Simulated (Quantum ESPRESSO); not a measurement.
## Li2O (Fm-3m): from the cell to the phonon bands

How does Li2O (Fm-3m) vibrate, and is this structure a minimum?

Program: Quantum ESPRESSO 7.5. Level of theory: DFT PBE, scalar-relativistic, plane waves, PseudoDojo norm-conserving pseudopotentials. Results are calculated unless marked as measured.

Experimental background.

For Li2O, antifluorite (reference compound, spectrum in the supplementary information), “Metastable Cation-Disordered Niobium Tungsten Oxides as Li-ion Battery Anode Materials” (2023, arxiv:2306.08735) gives, by Raman spectroscopy: Raman mode (T2g) about 520 cm⁻¹ [reference compound quoted in passing for comparison; spectrum shown only in the …].

## 1. Set-up

It takes space group Fm-3m (No. 225, cubic). Conventional cell: a = 4.610 Å, b = 4.610 Å, c = 4.610 Å, α = 90.00°, β = 90.00°, γ = 90.00°. Nearest to Li lie 4 O at 2.00 Å. Nearest to O lie 8 Li at 2.00 Å. Farther neighbours and most contacts between anions are not listed.

## 2. A first look

A cheap run with smearing and empty bands tells whether the crystal has a gap, which decides between fixed occupations and smearing later on.

Contents of probe.in:

```
 &control
    calculation='scf',
    prefix='x',
    outdir='./tmp',
    pseudo_dir='./pseudo',
    tprnfor=.true.,
    tstress=.true.,
    verbosity='high',
 /
 &system
    ibrav=0,
    nat=3,
    ntyp=2,
    ecutwfc=92.0,
    occupations='smearing',
    smearing='gaussian',
    degauss=0.01,
 /
 &electrons
    conv_thr=1.0d-07,
    mixing_beta=0.7,
    electron_maxstep=100,
 /
ATOMIC_SPECIES
 Li      6.9400  Li.upf
 O      15.9990  O.upf
CELL_PARAMETERS angstrom
    -2.305000000    0.000000000    2.305000000
     0.000000000    2.305000000    2.305000000
    -2.305000000    2.305000000    0.000000000
ATOMIC_POSITIONS crystal
 Li     0.750000000   0.750000000   0.750000000
 Li     0.250000000   0.250000000   0.250000000
 O      0.000000000   0.000000000   0.000000000
K_POINTS automatic
 6 6 6 0 0 0
```

Launch:

```
OMP_NUM_THREADS=1 mpirun -n 4 pw.x -nk 4 -in probe.in > probe.out
```

Log:

```text
[banners, grids, parts of the stress and lines that vanish by symmetry left out]
Program PWSCF v.7.5
     Message from routine setup:
     using ibrav=0 with symmetry is DISCOURAGED, use correct ibrav instead
[...]
kinetic-energy cutoff     =      92.0000  Ry
     charge density cutoff     =     368.0000  Ry
     scf convergence threshold =      1.0E-07
[...]
Exchange-correlation= PBE
                           (   1   4   3   4   0   0   0)
[...]
48 Sym. Ops., with inversion, found
[...]
(     0          1          0      )
                  (     0          0          1      )
[...]
(  0.0000000  1.0000000  0.0000000 )
                  ( -0.0000000 -0.0000000  1.0000000 )
[...]
(     1          0         -1      )
                  (     0          0         -1      )
[...]
(     0          1         -1      )
                  (     0          1          0      )
[...]
( -1.0000000  0.0000000  0.0000000 )
                  (  0.0000000  1.0000000 -0.0000000 )
[...]
number of k points=    16  Gaussian smearing, width (Ry)=  0.0100
[...]
End of self-consistent calculation
[...]
the Fermi energy is     3.8849 ev
!    total energy              =     -62.13904621 Ry
[...]
convergence has been achieved in   7 iterations
[...]
atom    1 type  1   force =    -0.00000000   -0.00000000    0.00000000
     atom    2 type  1   force =     0.00000000    0.00000000   -0.00000000
     atom    3 type  2   force =    -0.00000000    0.00000000   -0.00000000
[...]
Total force =     0.000000     Total SCF correction =     0.000000
[...]
total   stress  (Ry/bohr**3)                   (kbar)     P=        5.87
[...]
XML data file, charge density, pseudopotentials, collected wavefunctions

   JOB DONE.
```

Wall time 2.3 s (4 MPI ranks of Arm Neoverse V1, shared host).

This step gave:

- volume per atom: 8.164 Å³
- pressure: 0.587 GPa
- gap on the k-mesh: 5.018 eV

A gap of 5.0 eV opens on this mesh, so the crystal is taken as an insulator; the start stands at 0.59 GPa.

## 3. Relaxation

The relaxation runs at a cutoff a fifth above that of the response, since stress converges more slowly with the basis than frequencies do. Forces and stress are brought to rest with tight thresholds.

Contents of relax.in:

```
 &control
    calculation='vc-relax',
    prefix='x',
    outdir='./tmp',
    pseudo_dir='./pseudo',
    tprnfor=.true.,
    tstress=.true.,
    forc_conv_thr=2.0d-05,
    etot_conv_thr=1.0d-07,
    nstep=40,
 /
 &system
    ibrav=0,
    nat=3,
    ntyp=2,
    ecutwfc=110,
    occupations='fixed',
    nbnd=8,
 /
 &electrons
    conv_thr=1.0d-11,
    mixing_beta=0.7,
    electron_maxstep=100,
 /
 &ions
 /
 &cell
    press_conv_thr=0.2,
 /
ATOMIC_SPECIES
 Li      6.9400  Li.upf
 O      15.9990  O.upf
CELL_PARAMETERS angstrom
    -2.305000000    0.000000000    2.305000000
     0.000000000    2.305000000    2.305000000
    -2.305000000    2.305000000    0.000000000
ATOMIC_POSITIONS crystal
 Li     0.750000000   0.750000000   0.750000000
 Li     0.250000000   0.250000000   0.250000000
 O      0.000000000   0.000000000   0.000000000
K_POINTS automatic
 8 8 8 0 0 0
```

Launch:

```
OMP_NUM_THREADS=1 mpirun -n 4 pw.x -nk 4 -in relax.in > relax.out
```

Log:

```text
[banners, grids, parts of the stress and lines that vanish by symmetry left out]
[banner, memory and clock lines left out]
Program PWSCF v.7.5

[...]
kinetic-energy cutoff     =     110.0000  Ry
     charge density cutoff     =     440.0000  Ry
     scf convergence threshold =      1.0E-11
[...]
energy convergence thresh.=      1.0E-07
     force convergence thresh. =      2.0E-05
     press convergence thresh. =      2.0E-01
     Exchange-correlation= PBE
                           (   1   4   3   4   0   0   0)
[...]
48 Sym. Ops., with inversion, found
[...]
number of k points=    29
[...]
End of self-consistent calculation
[...]
highest occupied, lowest unoccupied level (ev):     2.8421    7.8607
!    total energy              =     -62.13906246 Ry
[...]
convergence has been achieved in  10 iterations
[...]
atom    1 type  1   force =     0.00000000    0.00000000   -0.00000000
     atom    2 type  1   force =    -0.00000000   -0.00000000    0.00000000
     atom    3 type  2   force =     0.00000000   -0.00000000    0.00000000
     Total force =     0.000000     Total SCF correction =     0.000000
[...]
total   stress  (Ry/bohr**3)                   (kbar)     P=        6.57
[...]
number of bfgs steps    =   0
[...]
CELL_PARAMETERS (angstrom)
[...]
ATOMIC_POSITIONS (crystal)
Li               0.7500000000        0.7500000000        0.7500000000
Li               0.2500000000        0.2500000000        0.2500000000
O                0.0000000000        0.0000000000       -0.0000000000
[...]
New effective cutoffs (rho, wfc):  438.06  109.73
[...]
End of self-consistent calculation
[...]
highest occupied, lowest unoccupied level (ev):     2.8195    7.8314
!    total energy              =     -62.13908203 Ry
[...]
convergence has been achieved in   6 iterations
[...]
atom    1 type  1   force =     0.00000000    0.00000000   -0.00000000
     atom    2 type  1   force =     0.00000000    0.00000000    0.00000000
     atom    3 type  2   force =    -0.00000000   -0.00000000    0.00000000
     Total force =     0.000000     Total SCF correction =     0.000000
[...]
total   stress  (Ry/bohr**3)                   (kbar)     P=        3.83
[...]
number of bfgs steps    =   1
[...]
CELL_PARAMETERS (angstrom)
[...]
ATOMIC_POSITIONS (crystal)
Li               0.7500000000        0.7500000000        0.7500000000
[...]
New effective cutoffs (rho, wfc):  436.99  109.47
[...]
End of self-consistent calculation
[...]
highest occupied, lowest unoccupied level (ev):     2.7948    7.7993
!    total energy              =     -62.13909176 Ry
[...]
convergence has been achieved in   7 iterations
[...]
atom    1 type  1   force =    -0.00000000   -0.00000000    0.00000000
     atom    2 type  1   force =     0.00000000    0.00000000   -0.00000000
     atom    3 type  2   force =    -0.00000000   -0.00000000   -0.00000000
     Total force =     0.000000     Total SCF correction =     0.000000
[...]
total   stress  (Ry/bohr**3)                   (kbar)     P=        0.86
[...]
number of bfgs steps    =   2
[...]
CELL_PARAMETERS (angstrom)
[...]
ATOMIC_POSITIONS (crystal)
[...]
New effective cutoffs (rho, wfc):  436.67  109.39
[...]
End of self-consistent calculation
[...]
highest occupied, lowest unoccupied level (ev):     2.7876    7.7900
!    total energy              =     -62.13909229 Ry
[...]
convergence has been achieved in   7 iterations
[...]
atom    1 type  1   force =     0.00000000    0.00000000   -0.00000000
     atom    2 type  1   force =    -0.00000000   -0.00000000    0.00000000
     atom    3 type  2   force =     0.00000000    0.00000000    0.00000000
     Total force =     0.000000     Total SCF correction =     0.000000
[...]
total   stress  (Ry/bohr**3)                   (kbar)     P=        0.01
[...]
number of bfgs steps    =   3
[...]
small trust_radius: resetting bfgs history
[...]
CELL_PARAMETERS (angstrom)
[...]
ATOMIC_POSITIONS (crystal)
[...]
New effective cutoffs (rho, wfc):  436.67  109.39
[...]
End of self-consistent calculation
[...]
highest occupied, lowest unoccupied level (ev):     2.7876    7.7899
!    total energy              =     -62.13909229 Ry
[...]
convergence has been achieved in   3 iterations
[...]
atom    1 type  1   force =    -0.00000000    0.00000000    0.00000000
     atom    2 type  1   force =     0.00000000   -0.00000000    0.00000000
     atom    3 type  2   force =     0.00000000    0.00000000    0.00000000
     Total force =     0.000000     Total SCF correction =     0.000000
[...]
total   stress  (Ry/bohr**3)                   (kbar)     P=        0.00
[...]
bfgs converged in   5 scf cycles and   4 bfgs steps
[...]
End of BFGS Geometry Optimization
     Final enthalpy           =     -62.1390922890 Ry
     File ./tmp/x.bfgs deleted, as requested
[...]
CELL_PARAMETERS (angstrom)
[...]
ATOMIC_POSITIONS (crystal)
[...]
Li               0.2500000000        0.2500000000        0.2500000000
O                0.0000000000        0.0000000000       -0.0000000000
[...]
Final scf calculation at the relaxed structure.
[...]
kinetic-energy cutoff     =     110.0000  Ry
     charge density cutoff     =     440.0000  Ry
     scf convergence threshold =      1.0E-13
[...]
press convergence thresh. =      2.0E-01
     Exchange-correlation= PBE
                           (   1   4   3   4   0   0   0)
[...]
48 Sym. Ops., with inversion, found
[...]
number of k points=    29
[...]
End of self-consistent calculation
[...]
highest occupied, lowest unoccupied level (ev):     2.7876    7.7899
!    total energy              =     -62.13909248 Ry
[...]
convergence has been achieved in  13 iterations
[...]
atom    1 type  1   force =    -0.00000000   -0.00000000    0.00000000
     atom    2 type  1   force =    -0.00000000    0.00000000   -0.00000000
     atom    3 type  2   force =     0.00000000    0.00000000   -0.00000000
     Total force =     0.000000     Total SCF correction =     0.000000
[...]
total   stress  (Ry/bohr**3)                   (kbar)     P=        0.00
[...]
XML data file, charge density, pseudopotentials, collected wavefunctions
```

Run time: 24 s. Hardware: 4 MPI ranks; 97 s of CPU time.

Step by step:

```tsv
step	energy less that of the first step (eV)	largest force (eV/Å)	pressure (GPa)	volume (Å³)
1	0.0000	0.0000	0.66	24.49
2	-0.0003	0.0000	0.38	24.58
3	-0.0004	0.0000	0.09	24.67
4	-0.0004	0.0000	0.00	24.69
5	-0.0004	0.0000	0.00	24.69
6	-0.0004	0.0000	0.00	24.69
```

```tsv
conventional cell, symmetrised	before	after	change
a (Å)	4.610	4.622	+0.3 %
b (Å)	4.610	4.622	+0.3 %
c (Å)	4.610	4.622	+0.3 %
volume (Å³/atom)	8.16	8.23	+0.8 %
```

Final coordinates:

```
Li O
1.0
    -2.31123    0.00000    2.31123
     0.00000    2.31123    2.31123
    -2.31123    2.31123    0.00000
Li O
2 1
Direct
  0.75000 0.75000 0.75000
  0.25000 0.25000 0.25000
  0.00000 0.00000 0.00000
```

The last row of the table of steps is pw.x's closing run on a basis chosen anew for the final cell, so its energy can jump.

Read from the output:

| Property | Result |
| --- | --- |
| volume per atom | 8.231 Å³ |
| pressure | 0 GPa |
| gap on the k-mesh | 5.002 eV |

The volume changes by +0.8 % from the cell with which this run began.

## 4. Ground state

Perturbation theory inherits every error of the wavefunctions, so the threshold is set near the limit of the arithmetic. With a gap, occupations are fixed, which also allows the response to an electric field.

Contents of scf.in:

```
 &control
    calculation='scf',
    prefix='x',
    outdir='./tmp',
    pseudo_dir='./pseudo',
    tprnfor=.true.,
    tstress=.true.,
 /
 &system
    ibrav=0,
    nat=3,
    ntyp=2,
    ecutwfc=92.0,
    occupations='fixed',
    nbnd=8,
 /
 &electrons
    conv_thr=1.0d-12,
    mixing_beta=0.7,
    electron_maxstep=100,
 /
ATOMIC_SPECIES
 Li      6.9400  Li.upf
 O      15.9990  O.upf
CELL_PARAMETERS angstrom
    -2.311232852    0.000000000    2.311232852
     0.000000000    2.311232852    2.311232852
    -2.311232852    2.311232852    0.000000000
ATOMIC_POSITIONS crystal
 Li     0.750000000   0.750000000   0.750000000
 Li     0.250000000   0.250000000   0.250000000
 O      0.000000000   0.000000000   0.000000000
K_POINTS automatic
 8 8 8 0 0 0
```

Launch:

```
OMP_NUM_THREADS=1 mpirun -n 4 pw.x -nk 4 -in scf.in > scf.out
```

Log:

```text
[banners, grids, parts of the stress and lines that vanish by symmetry left out]
[banner, memory and clock lines left out]
Program PWSCF v.7.5

[...]
kinetic-energy cutoff     =      92.0000  Ry
     charge density cutoff     =     368.0000  Ry
     scf convergence threshold =      1.0E-12
[...]
Exchange-correlation= PBE
                           (   1   4   3   4   0   0   0)
[...]
48 Sym. Ops., with inversion, found
[...]
number of k points=    29
[...]
End of self-consistent calculation
[...]
highest occupied, lowest unoccupied level (ev):     2.7876    7.7900
!    total energy              =     -62.13907911 Ry
[...]
convergence has been achieved in  13 iterations
[...]
atom    1 type  1   force =     0.00000000   -0.00000000    0.00000000
     atom    2 type  1   force =    -0.00000000    0.00000000   -0.00000000
     atom    3 type  2   force =     0.00000000    0.00000000    0.00000000
     Total force =     0.000000     Total SCF correction =     0.000000
[...]
total   stress  (Ry/bohr**3)                   (kbar)     P=       -0.05
[...]
XML data file, charge density, pseudopotentials, collected wavefunctions
```

It took 4.6 s on 4 MPI ranks; 18 s of CPU time.

Numbers from this step:

```yaml
pressure: -0.005 GPa
```

The cell stands at -0.005 GPa, close enough for phonons.

(Part 1 of 6 ends here.)

[Host names and launcher messages were left out of these logs when they were recorded.]

[Logs are printed without paths, hosts, clocks, repeated set-up lines and the standing remarks that a program may print on its own settings, such as how far it seeks lower states.]

[Hosts, paths, dates, database ids (printed as entryN), source tags and the programs' standing remarks are cut or masked in the printed files.]
